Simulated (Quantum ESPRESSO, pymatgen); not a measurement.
# How much do settings move the PBE cell of LiNbO3?, part 2 of 2

A determination of LiNbO3 (doi:10.1107/S0108768193012820, 1994; from the Crystallography Open Database) has the symmetry R3c by its coordinates and, in the standard setting, a = 5.1513 Å, c = 13.8654 Å, at 300 K. Of 4 other database entries left by a screen for date, conditions and known doubts (one for each paper, copies merged, outliers from papers on other subjects dropped), 4 agree within 0.3 % on the edges; their volumes differ by -0.6 to 0.0 %. The database also has entries of this formula in R-3c and R-3, which weren't examined. The runs start from another database entry of the same phase, not among these (a = 5.1516 Å, c = 13.8690 Å). The calculations give a static lattice, without the thermal and zero-point expansion that the measured cell holds, so a cell somewhat smaller than measured can be the better one. Before PBE is judged against this, how far do numerical settings move its result?

Plane-wave DFT relaxations.

So far. Step 3 (PBE, k-mesh 3×3×3): PBE, k-mesh 3×3×3: volume error +2.7 %, against +2.7 % for PBE; the edges move by 0.02 % at most. Step 4 (PBE, cutoff 735 eV): PBE, cutoff 735 eV: volume error +2.4 %, against +2.7 % for PBE; the edges move by 0.09 % at most.

## Step 5: PBE, k-mesh 4×4×4

Level of this step: DFT, PBE, plane waves, GBRV 1.5 ultrasoft potentials, scalar-relativistic, no spin, cell and ions relaxed at zero pressure, no thermal or zero-point expansion (Quantum ESPRESSO).

This run takes the base input with another k-mesh, to see whether the cell has converged in Brillouin-zone sampling.

Input file pw.in:

```
&control
  calculation = 'vc-relax'
  pseudo_dir = './'
  outdir = './tmp'
  disk_io = 'none'
  tstress = .true.
  tprnfor = .true.
  forc_conv_thr = 3.89e-04
  etot_conv_thr = 1.0e-4
  nstep = 60
/
&system
  ibrav = 0
  nat = 10
  ntyp = 3
  ecutwfc = 40
  ecutrho = 240
  occupations = 'smearing'
  smearing = 'fd'
  degauss = 0.00367
/
&electrons
  conv_thr = 5.0e-08
  mixing_beta = 0.4
  electron_maxstep = 120
/
&ions
/
&cell
  press_conv_thr = 0.15
/
ATOMIC_SPECIES
  Li 6.940 li_pbe_v1.4.uspp.F.UPF
  Nb 92.906 nb_pbe_v1.uspp.F.UPF
  O 15.999 o_pbe_v1.2.uspp.F.UPF
CELL_PARAMETERS angstrom
  2.57580000 1.48713882 4.62300000
  -2.57580000 1.48713882 4.62300000
  0.00000000 -2.97427765 4.62300000
ATOMIC_POSITIONS crystal
  Li 0.28150000 0.28150000 0.28150000
  Li 0.78150000 0.78150000 0.78150000
  Nb 0.00005500 0.00005500 0.00005500
  Nb 0.50005500 0.50005500 0.50005500
  O 0.11231000 0.35836000 0.71959000
  O 0.71959000 0.11231000 0.35836000
  O 0.35836000 0.71959000 0.11231000
  O 0.21959000 0.85836000 0.61231000
  O 0.85836000 0.61231000 0.21959000
  O 0.61231000 0.21959000 0.85836000
K_POINTS automatic
  4 4 4 0 0 0
```

Command:

```
$ OMP_NUM_THREADS=1 mpirun -n 4 pw.x -nk 4 -in pw.in > pw.x.log
```

Output:

```text
[banner, memory and clock lines left out]
Program PWSCF v.7.5 starts

          URL

     Message from routine setup:
     using ibrav=0 with symmetry is DISCOURAGED, use correct ibrav instead

     G-vector sticks info

     bravais-lattice index     =            0
     lattice parameter (alat)  =      10.3881  a.u.
     unit-cell volume          =     717.0268 (a.u.)^3
     number of atoms/cell      =           10
[...]
Total force =     0.000197     Total SCF correction =     0.000018

     Computing stress (Cartesian axis) and pressure

          total   stress  (Ry/bohr**3)                   (kbar)     P=        0.36
[...]
0.00000000   0.00000238   0.00000000            0.00        0.35        0.00
   0.00000000   0.00000000   0.00000248            0.00        0.00        0.36

     Message from routine punch:
     Nothing written, as per user request (disk_io='none')

     [... timings left out ...]
[key lines of the parts left out:]
!    total energy              =    -459.63113960 Ry
the Fermi energy is     8.4615 ev
convergence has been achieved in  12 iterations
```

Run time: 2.3 min. Hardware: 4 MPI ranks of Arm Neoverse V1, shared host; peak memory 0.49 GiB.

Conventional cell: a = 5.1911 Å (+0.77 %), c = 14.0173 Å (+1.10 %); volume 10.904 Å³ an atom.

PBE, k-mesh 4×4×4: volume error +2.7 %, against +2.7 % for PBE; the edges move by 0.00 % at most.

## Step 6: PBE, k-mesh 8×8×8

This run takes the base input with another k-mesh, to see whether the cell has converged in Brillouin-zone sampling.

pw.in, as its differences from that of step 5:

```diff
@@ -51,2 +51,2 @@
 K_POINTS automatic
-  4 4 4 0 0 0
+  8 8 8 0 0 0
```

Output:

```text
[banner, memory and clock lines left out]
Program PWSCF v.7.5 starts

          URL

     Message from routine setup:
     using ibrav=0 with symmetry is DISCOURAGED, use correct ibrav instead

     G-vector sticks info

     bravais-lattice index     =            0
     lattice parameter (alat)  =      10.3881  a.u.
     unit-cell volume          =     717.0268 (a.u.)^3
     number of atoms/cell      =           10
[...]
SCF correction compared to forces is large: reduce conv_thr to get better values

     Computing stress (Cartesian axis) and pressure

          total   stress  (Ry/bohr**3)                   (kbar)     P=        0.33
[...]
0.00000000   0.00000215   0.00000000            0.00        0.32        0.00
   0.00000000   0.00000000   0.00000234            0.00        0.00        0.34

     Message from routine punch:
     Nothing written, as per user request (disk_io='none')

     [... timings left out ...]
[key lines of the parts left out:]
!    total energy              =    -459.63115270 Ry
the Fermi energy is     8.4619 ev
convergence has been achieved in  13 iterations
```

Elapsed: 8.9 min, on 4 MPI ranks; peak memory 0.6 GiB; 36 min of CPU time.

Conventional cell: a = 5.1911 Å (+0.77 %), c = 14.0169 Å (+1.09 %); volume 10.904 Å³ an atom.

PBE, k-mesh 8×8×8: volume error +2.7 %, against +2.7 % for PBE; the edges move by 0.00 % at most.

## Step 7: PBE (QE, PseudoDojo)

Quantum ESPRESSO runs PBE again with another set of potentials, PseudoDojo 0.4.1 norm-conserving, and a cutoff of 1143 eV that wasn't tested.

pw.in, as its differences from that of step 6:

```diff
@@ -15,4 +15,4 @@
   ntyp = 3
-  ecutwfc = 40
-  ecutrho = 240
+  ecutwfc = 84
+  ecutrho = 336
   occupations = 'smearing'
@@ -32,5 +32,5 @@
 ATOMIC_SPECIES
-  Li 6.940 li_pbe_v1.4.uspp.F.UPF
-  Nb 92.906 nb_pbe_v1.uspp.F.UPF
-  O 15.999 o_pbe_v1.2.uspp.F.UPF
+  Li 6.940 Li.upf
+  Nb 92.906 Nb.upf
+  O 15.999 O.upf
 CELL_PARAMETERS angstrom
@@ -51,2 +51,2 @@
 K_POINTS automatic
-  8 8 8 0 0 0
+  6 6 6 0 0 0
```

Output:

```text
[banner, memory and clock lines left out]
Program PWSCF v.7.5 starts

          URL

     Message from routine setup:
     using ibrav=0 with symmetry is DISCOURAGED, use correct ibrav instead

     G-vector sticks info

     bravais-lattice index     =            0
     lattice parameter (alat)  =      10.3881  a.u.
     unit-cell volume          =     717.0268 (a.u.)^3
     number of atoms/cell      =           10
[...]
Total force =     0.000228     Total SCF correction =     0.000005

     Computing stress (Cartesian axis) and pressure

          total   stress  (Ry/bohr**3)                   (kbar)     P=        0.23
[...]
-0.00000000   0.00000164   0.00000000           -0.00        0.24        0.00
  -0.00000000   0.00000000   0.00000141           -0.00        0.00        0.21

     Message from routine punch:
     Nothing written, as per user request (disk_io='none')

     [... timings left out ...]
[key lines of the parts left out:]
!    total energy              =    -477.34980501 Ry
the Fermi energy is     8.9789 ev
convergence has been achieved in  13 iterations
```

Elapsed: 8.3 min, on 4 MPI ranks; peak memory 0.77 GiB.

Conventional cell: a = 5.1852 Å (+0.66 %), c = 14.0020 Å (+0.99 %); volume 10.868 Å³ an atom.

PBE (QE, PseudoDojo): volume error +2.3 %, against +2.7 % for PBE; the edges move by 0.11 % at most.

## Step 8: Side by side

| run | Δa (%) | Δc (%) | c/a | ΔV (%) | largest atom shift from the start (Å) | wall time |
| --- | --- | --- | --- | --- | --- | --- |
| PBE | +0.77 | +1.09 | 2.7001 | +2.7 | 0.009 | 4.4 min |
| PBE, k-mesh 3×3×3 | +0.77 | +1.11 | 2.7009 | +2.7 | 0.009 | 81 s |
| PBE, cutoff 735 eV | +0.68 | +1.03 | 2.7008 | +2.4 | 0.009 | 6.9 min |
| PBE, k-mesh 4×4×4 | +0.77 | +1.10 | 2.7002 | +2.7 | 0.009 | 2.3 min |
| PBE, k-mesh 8×8×8 | +0.77 | +1.09 | 2.7002 | +2.7 | 0.009 | 8.9 min |
| PBE (QE, PseudoDojo) | +0.66 | +0.99 | 2.7004 | +2.3 | 0.009 | 8.3 min |

The measured c/a is 2.6916. Shifts are changes of fractional coordinates times the final cell. Quantum ESPRESSO times are on 4 MPI ranks of Arm Neoverse V1, shared host.

## Step 9: Outcome

```yaml
measured_volume: 10.621 Å³ an atom
pbe_base_settings: 10.904 Å³ an atom (+2.7 %)
range_over_the_runs_of_the_table: +2.3 to +2.7 %
```

**Reading.** Among the runs of the table, settings and potentials move the PBE volume by 0.3 points at most (PBE (QE, PseudoDojo)) and single edges by 0.11 %, against a volume error of +2.7 % in the base run. A denser mesh and a higher cutoff move no edge by more than 0.09 %. With other potentials the volume differs by -0.3 points (PBE (QE, PseudoDojo)); their own cutoffs and meshes weren't tested, so this compares set-ups and not programs. Thermal and zero-point motion add to the measured volume, from a few tenths of a percent in stiff or open networks to a few percent in soft salts, soft metals and crystals of the lightest elements. A static lattice lacks it, so the fair target lies below the measured volume, by an amount that wasn't calculated. The other entries differ from the reference by up to 0.6 % in volume. Entries of lower symmetry may be the phase that is stable on cooling, which a static calculation would prefer. The series held 10 more runs that this account leaves out, of which 2 used unsound settings on purpose. Their results may lie outside the ranges given here.

[Logs are printed without paths, hosts, clocks, repeated set-up lines and the standing remarks that a program may print on its own settings, such as how far it seeks lower states.]

[Hosts, paths, dates, database ids (printed as entryN), source tags and the programs' standing remarks are cut or masked in the printed files.]

[Quantum ESPRESSO's closing line is left out.]
